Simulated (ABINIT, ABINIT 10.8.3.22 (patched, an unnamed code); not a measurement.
# A GW chain in ABINIT: CsI (Pm-3m)

Wanted: ground state, empty states, screening and self-energy for CsI (Pm-3m).

Method: LDA and many-body steps on it, plane waves, in ABINIT 10.8.3.22 (patched build).

**1. Set-up**

It takes space group Pm-3m (No. 221, cubic). The conventional cell has a = 4.567 Å, b = 4.567 Å, c = 4.567 Å, α = 90.00°, β = 90.00°, γ = 90.00°. Cs has 8 I at 3.95 Å nearest. I has 8 Cs at 3.95 Å nearest. Farther neighbours and most contacts between anions are not listed.

The cell and positions come from the Crystallography Open Database and are kept as given unless a step says otherwise. Spin-orbit coupling is left out unless a step names it.

**2. Ground state**

This step: ABINIT 10.8.3.22 (patched build); DFT, LDA, plane waves, norm-conserving pseudopotentials.

The ground-state density comes first.

run.abi reads:

```
acell 3*1.0 Angstrom
rprim 
  4.566700000000 0.000000000000 0.000000000000
  0.000000000000 4.566700000000 0.000000000000
  0.000000000000 0.000000000000 4.566700000000
ntypat 2
znucl 55 53
natom 2
typat 1 2
xred 
  0.000000000000 0.000000000000 0.000000000000
  0.500000000000 0.500000000000 0.500000000000
pp_dirpath "pseudos"
pseudos "Cs.upf, I.upf"
ecut 31
ngkpt 4 4 4
nshiftk 1
shiftk 0 0 0
kptopt 1
chksymbreak 0
nband 13
occopt 1
tolvrs 1e-10
nstep 60
prtwf 0
optforces 0
optstress 0
indata_prefix "in"
outdata_prefix "out"
tmpdata_prefix "tmp"
```

Started as:

```sh
$ abinit run.abi > log
```

Numbers of over 12 decimals in the logs are rounded to 6 here.

What it wrote:

```text
.Version 10.8.3.22 of ABINIT. v10.8.2 released Aug 2026.

 Symmetries : space group Pm -3 m (#221); Bravais cP (primitive cubic)
================================================================================
 Values of the parameters that define the memory need of the present run
     intxc =       0    ionmov =       0      iscf =       7    lmnmax =       8
     lnmax =       8     mgfft =      45  mpssoang =       4    mqgrid =    3001
     natom =       2  nloc_mem =       1    nspden =       1   nspinor =       1
    nsppol =       1      nsym =      48    n1xccc =    2501    ntypat =       2
    occopt =       1   xclevel =       1
-    mband =          13        mffmem =           1         mkmem =          10
       mpw =        5320          nfft =       91125          nkpt =          10
================================================================================
  Rough estimation (10% accuracy) of disk space for files :
================================================================================

--------------------------------------------------------------------------------
------------- Echo of variables that govern the present computation ------------
--------------------------------------------------------------------------------
 -outvars: echo values of preprocessed input variables --------
            acell      1.8897261259E+00  1.8897261259E+00  1.8897261259E+00 Bohr

      chksymbreak           0
             ecut      3.10000000E+01 Hartree
-          fftalg         112

              ixc       -1012
              kpt      0.00000000E+00  0.00000000E+00  0.00000000E+00
                       2.50000000E-01  0.00000000E+00  0.00000000E+00
                       5.00000000E-01  0.00000000E+00  0.00000000E+00
                       2.50000000E-01  2.50000000E-01  0.00000000E+00
                       5.00000000E-01  2.50000000E-01  0.00000000E+00
                       5.00000000E-01  5.00000000E-01  0.00000000E+00
                       2.50000000E-01  2.50000000E-01  2.50000000E-01
                       5.00000000E-01  2.50000000E-01  2.50000000E-01
                       5.00000000E-01  5.00000000E-01  2.50000000E-01
                       5.00000000E-01  5.00000000E-01  5.00000000E-01
         kptrlatt        4    0    0      0    4    0      0    0    4
          kptrlen      3.45192492E+01
P           mkmem          10
            natom           2
            nband          13
            ngfft          45      45      45
             nkpt          10
            nstep          60
             nsym          48
           ntypat           2
              occ      2.000000  2.000000  2.000000  2.000000  2.000000  2.000000
                       2.000000  2.000000  0.000000  0.000000  0.000000  0.000000
                       0.000000
        optforces           0
        optstress           0
            prtwf           0
            rprim      4.5667000000E+00  0.0000000000E+00  0.0000000000E+00
                       0.0000000000E+00  4.5667000000E+00  0.0000000000E+00
[...]
spgroup         221

           tolvrs      1.00000000E-10

             xred      0.0000000000E+00  0.0000000000E+00  0.0000000000E+00
[...]
znucl       55.00000   53.00000

================================================================================

 chkinp: Checking input parameters for consistency.

================================================================================
== DATASET  1 ==================================================================
-   mpi_nproc: 1, omp_nthreads: -1 (-1 if OMP is not activated)

--- !DatasetInfo
iteration_state: {dtset: 1, }
dimensions: {natom: 2, nkpt: 10, mband: 13, nsppol: 1, nspinor: 1, nspden: 1, mpw: 5320, }
cutoff_energies: {ecut:  31.0, pawecutdg:  -1.0, }
electrons: {nelect:   1.60000000E+01, charge:   0.00000000E+00, occopt:   1.00000000E+00, tsmear:   1.00000000E-02, }

 Real(R)+Recip(G) space primitive vectors, cartesian coordinates (Bohr,Bohr^-1):
 R(1)=  8.6298123  0.0000000  0.0000000  G(1)=  0.1158774  0.0000000  0.0000000
 R(2)=  0.0000000  8.6298123  0.0000000  G(2)=  0.0000000  0.1158774  0.0000000
 R(3)=  0.0000000  0.0000000  8.6298123  G(3)=  0.0000000  0.0000000  0.1158774
 Unit cell volume ucvol=  6.4269371E+02 bohr^3
 Angles (23,13,12)=  9.00000000E+01  9.00000000E+01  9.00000000E+01 degrees

 getcut: wavevector=  0.0000  0.0000  0.0000  ngfft=  45  45  45
         ecut(hartree)=     31.000   => boxcut(ratio)=   2.03425

--- Pseudopotential description ------------------------------------------------
- Cs Generated using ONCVPSP code by D. R. Hamann
- 55.00000   9.00000  201201                  znucl, zion, pspdat
12 -1012 3 -1 2328                            pspcod,pspxc,lmax,lloc,mmax
     nproj     2     2     2     2
  pspatm : epsatm=   21.68725381
         --- l  ekb(1:nproj) -->
[...]
pspatm: atomic psp has been read  and splines computed

- I Generated using ONCVPSP code by D. R. Hamann
- 53.00000   7.00000  180309                  znucl, zion, pspdat
12 -1012 2 -1 1182                            pspcod,pspxc,lmax,lloc,mmax
     nproj     2     2     2     0
  pspatm : epsatm=   17.18700033
         --- l  ekb(1:nproj) -->
[...]
2    4.094654    0.714134
 pspatm: atomic psp has been read  and splines computed

   6.21988066E+02                                ecore*ucvol(ha*bohr**3)
--------------------------------------------------------------------------------

_setup2: Arith. and geom. avg. npw (full set) are    5296.047    5296.008

================================================================================

--- !BeginCycle
iteration_state: {dtset: 1, }
solver: {iscf: 7, nstep: 60, nline: 4, wfoptalg: 0, }
tolerances: {tolvrs: 1.00E-10, }

     iter   Etot(hartree)      deltaE(h)  residm     vres2
 ETOT  1  -36.551302965490    -3.655E+01 1.536E-02 6.639E+01
 ETOT  2  -36.567811137688    -1.651E-02 1.413E-03 1.973E+00
 ETOT  3  -36.567904968200    -9.383E-05 6.802E-04 3.553E-01
 ETOT  4  -36.567923930794    -1.896E-05 2.493E-04 6.054E-03
 ETOT  5  -36.567924363243    -4.324E-07 1.382E-04 2.723E-05
 ETOT  6  -36.567924381809    -1.857E-08 6.628E-05 3.921E-07
 ETOT  7  -36.567924383323    -1.514E-09 2.705E-05 4.312E-08
 ETOT  8  -36.567924383469    -1.460E-10 2.088E-05 4.111E-10
 ETOT  9  -36.567924383484    -1.503E-11 5.351E-06 1.646E-10
 ETOT 10  -36.567924383486    -1.720E-12 7.317E-06 4.527E-12

 At SCF step   10       vres2   =  4.53E-12 < tolvrs=  1.00E-10 =>converged.

--- !ResultsGS
iteration_state: {dtset: 1, }
comment   : Summary of ground state results
lattice_vectors:
- [  8.6298123,   0.0000000,   0.0000000, ]
- [  0.0000000,   8.6298123,   0.0000000, ]
- [  0.0000000,   0.0000000,   8.6298123, ]
lattice_lengths: [   8.62981,    8.62981,    8.62981, ]
lattice_angles: [ 90.000,  90.000,  90.000, ] # degrees, (23, 13, 12)
lattice_volume:   6.4269371E+02
convergence: {deltae: -1.720E-12, res2:  4.527E-12, residm:  7.317E-06, diffor:  0.000E+00, }
etotal    :  -3.65679244E+01
entropy   :   0.00000000E+00
fermie    :   4.48929703E-02
cartesian_stress_tensor: null
pressure_GPa: null
xred      :
- [  0.0000E+00,   0.0000E+00,   0.0000E+00, Cs]
- [  5.0000E-01,   5.0000E-01,   5.0000E-01,  I]
cartesian_forces: null
force_length_stats: {min: null, max: null, mean: null, }

 Integrated electronic density in atomic spheres:
 ------------------------------------------------
 Atom  Sphere_radius  Integrated_density
    1        2.00000          4.46365716
    2        2.00000          2.91001893
================================================================================

 ----iterations are completed or convergence reached----

 Mean square residual over all n,k,spin=   77.325E-09; max=  73.166E-07
 reduced coordinates (array xred) for    2 atoms
       0.000000000000      0.000000000000      0.000000000000
       0.500000000000      0.500000000000      0.500000000000
 rms dE/dt=  0.0000E+00; max dE/dt=  0.0000E+00; dE/dt below (all hartree)
    1       0.000000000000      0.000000000000      0.000000000000
    2       0.000000000000      0.000000000000      0.000000000000

 cartesian coordinates (angstrom) at end:
    1      0.000000     0.000000     0.000000
    2      2.283350     2.283350     2.283350
 length scales=  1.889726125908  1.889726125908  1.889726125908 bohr
              =  1.000000000000  1.000000000000  1.000000000000 angstroms
 prteigrs : about to open file out_EIG
 Fermi (or HOMO) energy (hartree) =   0.04489   Average Vxc (hartree)=  -0.30224
 Eigenvalues (hartree) for nkpt=  10  k points:
 kpt#   1, nband= 13, wtk=  0.01563, kpt=  0.0000  0.0000  0.0000 (reduced coord)
  -0.70512   -0.35072   -0.21357   -0.21357   -0.21357    0.04165    0.04165    0.04165
   0.17439    0.19144    0.19144    0.32851    0.32851
 prteigrs : prtvol=0 or 1, do not print more k-points.

--- !EnergyTerms
iteration_state     : {dtset: 1, }
comment             : Components of total free energy in Hartree
kinetic             :  8.32094498318455E+00
hartree             :  4.03842975830786E+00
xc                  : -1.08595250136663E+01
Ewald energy        : -2.72249608835930E+01
psp_core            :  9.67783030749787E-01
local_psp           : -1.72078403199171E+01
non_local_psp       :  5.39724406144857E+00
total_energy        : -3.65679243834856E+01
total_energy_eV     : -9.95063914612853E+02
band_energy         : -3.29455891553839E+00

== END DATASET(S) ==============================================================
================================================================================

 -outvars: echo values of variables after computation  --------
           etotal     -3.6567924383E+01
            nband          13
             nkpt          10
          spgroup         221
 [... the other variables as echoed above ...]

 Calculation completed.
```

Wall time 20 s (1 MPI rank of Arm Neoverse V1, shared host); peak memory 0.08 GiB.

This step gave:

```yaml
total_energy: -995.0639 eV
gap: 3.524 eV
k_of_the_valence_top: 0.5, 0.5, 0
k_of_the_conduction_bottom: 0, 0, 0
least_direct_gap: 3.612 eV
```

The gap is indirect, with the least direct gap 0.09 eV higher.

**3. Bands along the symmetry lines**

The cheap functional maps the bands first; the places of the edges decide which points the dearer methods must see.

run.abi reads:

```
acell 3*1.0 Angstrom
rprim 
  4.566700000000 0.000000000000 0.000000000000
  0.000000000000 4.566700000000 0.000000000000
  0.000000000000 0.000000000000 4.566700000000
ntypat 2
znucl 55 53
natom 2
typat 1 2
xred 
  0.000000000000 0.000000000000 0.000000000000
  0.500000000000 0.500000000000 0.500000000000
pp_dirpath "pseudos"
pseudos "Cs.upf, I.upf"
ecut 31
iscf -2
irdden 1
kptopt 0
nkpt 50
kpt 
  0.00000000 0.00000000 0.00000000
  0.00000000 0.06250000 0.00000000
  0.00000000 0.12500000 0.00000000
  0.00000000 0.18750000 0.00000000
  0.00000000 0.25000000 0.00000000
  0.00000000 0.31250000 0.00000000
  0.00000000 0.37500000 0.00000000
  0.00000000 0.43750000 0.00000000
  0.00000000 0.50000000 0.00000000
  0.06250000 0.50000000 0.00000000
  0.12500000 0.50000000 0.00000000
  0.18750000 0.50000000 0.00000000
  0.25000000 0.50000000 0.00000000
  0.31250000 0.50000000 0.00000000
  0.37500000 0.50000000 0.00000000
  0.43750000 0.50000000 0.00000000
  0.50000000 0.50000000 0.00000000
  0.43750000 0.43750000 0.00000000
  0.37500000 0.37500000 0.00000000
  0.31250000 0.31250000 0.00000000
  0.25000000 0.25000000 0.00000000
  0.18750000 0.18750000 0.00000000
  0.12500000 0.12500000 0.00000000
  0.06250000 0.06250000 0.00000000
  0.00000000 0.00000000 0.00000000
  0.06250000 0.06250000 0.06250000
  0.12500000 0.12500000 0.12500000
  0.18750000 0.18750000 0.18750000
  0.25000000 0.25000000 0.25000000
  0.31250000 0.31250000 0.31250000
  0.37500000 0.37500000 0.37500000
  0.43750000 0.43750000 0.43750000
  0.50000000 0.50000000 0.50000000
  0.43750000 0.50000000 0.43750000
  0.37500000 0.50000000 0.37500000
  0.31250000 0.50000000 0.31250000
  0.25000000 0.50000000 0.25000000
  0.18750000 0.50000000 0.18750000
  0.12500000 0.50000000 0.12500000
  0.06250000 0.50000000 0.06250000
  0.00000000 0.50000000 0.00000000
  0.50000000 0.50000000 0.50000000
  0.50000000 0.50000000 0.43750000
  0.50000000 0.50000000 0.37500000
  0.50000000 0.50000000 0.31250000
  0.50000000 0.50000000 0.25000000
  0.50000000 0.50000000 0.18750000
  0.50000000 0.50000000 0.12500000
  0.50000000 0.50000000 0.06250000
  0.50000000 0.50000000 0.00000000
istwfk *1
nband 15
nbdbuf 2
tolwfr 1e-08
nstep 40
prtwf 0
prtvol 0
indata_prefix "in"
outdata_prefix "out"
tmpdata_prefix "tmp"
```

Started as:

```sh
$ abinit run.abi > log
```

What it wrote:

```text
.Version 10.8.3.22 of ABINIT. v10.8.2 released Aug 2026.

 Symmetries : space group Pm -3 m (#221); Bravais cP (primitive cubic)
[... echo of the input left out ...]
== DATASET  1 ==================================================================
-   mpi_nproc: 1, omp_nthreads: -1 (-1 if OMP is not activated)

--- !DatasetInfo
iteration_state: {dtset: 1, }
dimensions: {natom: 2, nkpt: 50, mband: 15, nsppol: 1, nspinor: 1, nspden: 1, mpw: 5400, }
cutoff_energies: {ecut:  31.0, pawecutdg:  -1.0, }
electrons: {nelect:   1.60000000E+01, charge:   0.00000000E+00, occopt:   1.00000000E+00, tsmear:   1.00000000E-02, }

 Real(R)+Recip(G) space primitive vectors, cartesian coordinates (Bohr,Bohr^-1):
 R(1)=  8.6298123  0.0000000  0.0000000  G(1)=  0.1158774  0.0000000  0.0000000
 R(2)=  0.0000000  8.6298123  0.0000000  G(2)=  0.0000000  0.1158774  0.0000000
 R(3)=  0.0000000  0.0000000  8.6298123  G(3)=  0.0000000  0.0000000  0.1158774
 Unit cell volume ucvol=  6.4269371E+02 bohr^3
 Angles (23,13,12)=  9.00000000E+01  9.00000000E+01  9.00000000E+01 degrees

 getcut: wavevector=  0.0000  0.0000  0.0000  ngfft=  45  45  45
         ecut(hartree)=     31.000   => boxcut(ratio)=   2.03425

--- Pseudopotential description ------------------------------------------------
- Cs Generated using ONCVPSP code by D. R. Hamann
- 55.00000   9.00000  201201                  znucl, zion, pspdat
12 -1012 3 -1 2328                            pspcod,pspxc,lmax,lloc,mmax
     nproj     2     2     2     2
  pspatm : epsatm=   21.68725381
         --- l  ekb(1:nproj) -->
             0    6.247599    0.778427
             1    6.343167    0.797067
             2    3.778962    0.917083
[...]
pspatm: atomic psp has been read  and splines computed

- I Generated using ONCVPSP code by D. R. Hamann
- 53.00000   7.00000  180309                  znucl, zion, pspdat
12 -1012 2 -1 1182                            pspcod,pspxc,lmax,lloc,mmax
     nproj     2     2     2     0
  pspatm : epsatm=   17.18700033
         --- l  ekb(1:nproj) -->
[...]
pspatm: atomic psp has been read  and splines computed

--------------------------------------------------------------------------------

================================================================================
 prteigrs : about to open file out_EIG
 Non-SCF case, kpt    1 (  0.00000  0.00000  0.00000), residuals and eigenvalues=
  7.41E-09  7.78E-09  3.68E-09  5.34E-09  4.90E-09  3.58E-09  5.44E-09  8.18E-09
  5.53E-09  3.30E-09  9.59E-09  8.47E-09  9.68E-09  2.54E-08  2.38E-06
 -7.0512E-01 -3.5072E-01 -2.1357E-01 -2.1357E-01 -2.1357E-01  4.1655E-02
  4.1655E-02  4.1655E-02  1.7439E-01  1.9144E-01  1.9144E-01  3.2851E-01
[...]
Non-SCF case, kpt    2 (  0.00000  0.06250  0.00000), residuals and eigenvalues=
  9.01E-09  8.62E-09  8.49E-09  2.23E-09  7.77E-09  8.88E-09  7.24E-09  8.80E-09
[...]
9.92E-09  8.27E-09  4.15E-09  4.05E-09  8.19E-09  8.80E-09  7.61E-09  7.28E-09
  7.53E-09  4.63E-09  5.06E-09  8.04E-09  7.55E-09  9.18E-09  3.04E-08
[...]
Non-SCF case, kpt   49 (  0.50000  0.50000  0.06250), residuals and eigenvalues=
[...]
Non-SCF case, kpt   50 (  0.50000  0.50000  0.00000), residuals and eigenvalues=
[...]
-7.0335E-01 -3.4451E-01 -2.2774E-01 -2.2774E-01 -2.0957E-01  1.2860E-02
  1.2860E-02  4.4893E-02  1.9197E-01  2.1882E-01  2.6505E-01  2.6505E-01
[...]
--- !ResultsGS
iteration_state: {dtset: 1, }
comment   : Summary of ground state results
lattice_vectors:
- [  8.6298123,   0.0000000,   0.0000000, ]
- [  0.0000000,   8.6298123,   0.0000000, ]
- [  0.0000000,   0.0000000,   8.6298123, ]
lattice_lengths: [   8.62981,    8.62981,    8.62981, ]
lattice_angles: [ 90.000,  90.000,  90.000, ] # degrees, (23, 13, 12)
lattice_volume:   6.4269371E+02
convergence: {deltae:  0.000E+00, res2:  0.000E+00, residm:  9.965E-09, diffor:  0.000E+00, }
etotal    :  -3.65679244E+01
entropy   :   0.00000000E+00
fermie    :   4.48929703E-02
cartesian_stress_tensor: null
pressure_GPa: null
xred      :
- [  0.0000E+00,   0.0000E+00,   0.0000E+00, Cs]
- [  5.0000E-01,   5.0000E-01,   5.0000E-01,  I]
cartesian_forces: null
force_length_stats: {min: null, max: null, mean: null, }

 Integrated electronic density in atomic spheres:
 ------------------------------------------------
 Atom  Sphere_radius  Integrated_density
[...]
================================================================================

 ----iterations are completed or convergence reached----

 Mean square residual over all n,k,spin=   71.830E-10; max=  99.650E-10
 reduced coordinates (array xred) for    2 atoms
       0.000000000000      0.000000000000      0.000000000000
       0.500000000000      0.500000000000      0.500000000000

 cartesian coordinates (angstrom) at end:
    1      0.000000     0.000000     0.000000
    2      2.283350     2.283350     2.283350
 length scales=  1.889726125908  1.889726125908  1.889726125908 bohr
              =  1.000000000000  1.000000000000  1.000000000000 angstroms
 prteigrs : about to open file out_EIG
 Eigenvalues (hartree) for nkpt=  50  k points:
 kpt#   1, nband= 15, wtk=  1.00000, kpt=  0.0000  0.0000  0.0000 (reduced coord)
[...]
kpt#   2, nband= 15, wtk=  1.00000, kpt=  0.0000  0.0625  0.0000 (reduced coord)
[...]
kpt#   3, nband= 15, wtk=  1.00000, kpt=  0.0000  0.1250  0.0000 (reduced coord)
[...]
kpt#  49, nband= 15, wtk=  1.00000, kpt=  0.5000  0.5000  0.0625 (reduced coord)
  -0.70332   -0.34437   -0.22758   -0.22758   -0.21013    0.01218    0.01218    0.04228
   0.19475    0.22325    0.26572    0.26572    0.38597    0.38598    0.39419
 kpt#  50, nband= 15, wtk=  1.00000, kpt=  0.5000  0.5000  0.0000 (reduced coord)
  -0.70335   -0.34451   -0.22774   -0.22774   -0.20957    0.01286    0.01286    0.04489
   0.19197    0.21882    0.26505    0.26505    0.38700    0.38729    0.39435

== END DATASET(S) ==============================================================
================================================================================

 -outvars: echo values of variables after computation  --------
            nband          15
             nkpt          50
          spgroup         221
 [... the other variables as echoed above ...]

 Calculation completed.
```

The job ended after 86 s (1 MPI rank; peak memory 0.12 GiB).

Numbers from this step:

* gap: 3.524 eV
* k of the valence top: 0.5, 0.5, 0
* k of the conduction bottom: 0, 0, 0
* least direct gap: 3.612 eV

The gap is 3.524 eV, as in the run before at this level.

The electronic bands at the labelled points (eV, zero at the top of the highest filled band; v1 is the highest filled band, c1 the lowest empty one):

| point | v4 | v3 | v2 | v1 | c1 | c2 | c3 | c4 |
| --- | --- | --- | --- | --- | --- | --- | --- | --- |
| Γ | -7.03 | -0.09 | -0.09 | -0.09 | 3.52 | 3.99 | 3.99 | 7.72 |
| halfway | -7.00 | -0.98 | -0.17 | -0.17 | 4.35 | 4.70 | 5.24 | 7.57 |
| X | -6.97 | -1.62 | -0.25 | -0.25 | 5.01 | 6.23 | 6.50 | 6.58 |
| halfway | -6.95 | -1.25 | -0.60 | -0.13 | 4.73 | 5.33 | 6.67 | 6.70 |
| M | -6.92 | -0.87 | -0.87 | 0.00 | 4.00 | 4.73 | 5.99 | 5.99 |
| halfway | -6.97 | -0.99 | -0.56 | -0.15 | 4.80 | 4.99 | 5.89 | 6.65 |
| Γ | -7.03 | -0.09 | -0.09 | -0.09 | 3.52 | 3.99 | 3.99 | 7.72 |
| halfway | -7.10 | -0.75 | -0.71 | -0.71 | 5.79 | 5.79 | 5.93 | 6.12 |
| R | -7.30 | -1.34 | -1.34 | -1.34 | 6.96 | 6.96 | 6.96 | 7.75 |
| halfway | -7.14 | -1.16 | -0.86 | -0.49 | 5.29 | 5.67 | 5.77 | 7.22 |
| X | -6.97 | -1.62 | -0.25 | -0.25 | 5.01 | 6.23 | 6.50 | 6.58 |
| jump to R | -7.30 | -1.34 | -1.34 | -1.34 | 6.96 | 6.96 | 6.96 | 7.75 |
| halfway | -7.12 | -1.11 | -1.11 | -0.77 | 5.13 | 6.22 | 6.29 | 6.29 |
| M | -6.92 | -0.87 | -0.87 | 0.00 | 4.00 | 4.73 | 5.99 | 5.99 |

(Part 1 of 2 ends here.)

[Paths, hosts, dates, memory and timing lines, banners, echoed tables and standing remarks are left out of the program output.]

[Logs are printed without paths, hosts, clocks, repeated set-up lines and the standing remarks that a program may print on its own settings, such as how far it seeks lower states.]

[Runs of the session that timed out or met a known fault of the program may be left out.]

[Hosts, paths, dates, database ids (printed as entryN), source tags and the programs' standing remarks are cut or masked in the printed files.]

[G0W0 gaps are taken among the corrected bands and points alone; a level outside them can change the order at an edge.]

[Where the unnamed code stands beside ABINIT at settings called matched, ABINIT's density can come from a denser mesh and the files from another edition; pairs whose starting gaps differed by over 0.03 eV were left out, so agreement reads better than it is.]
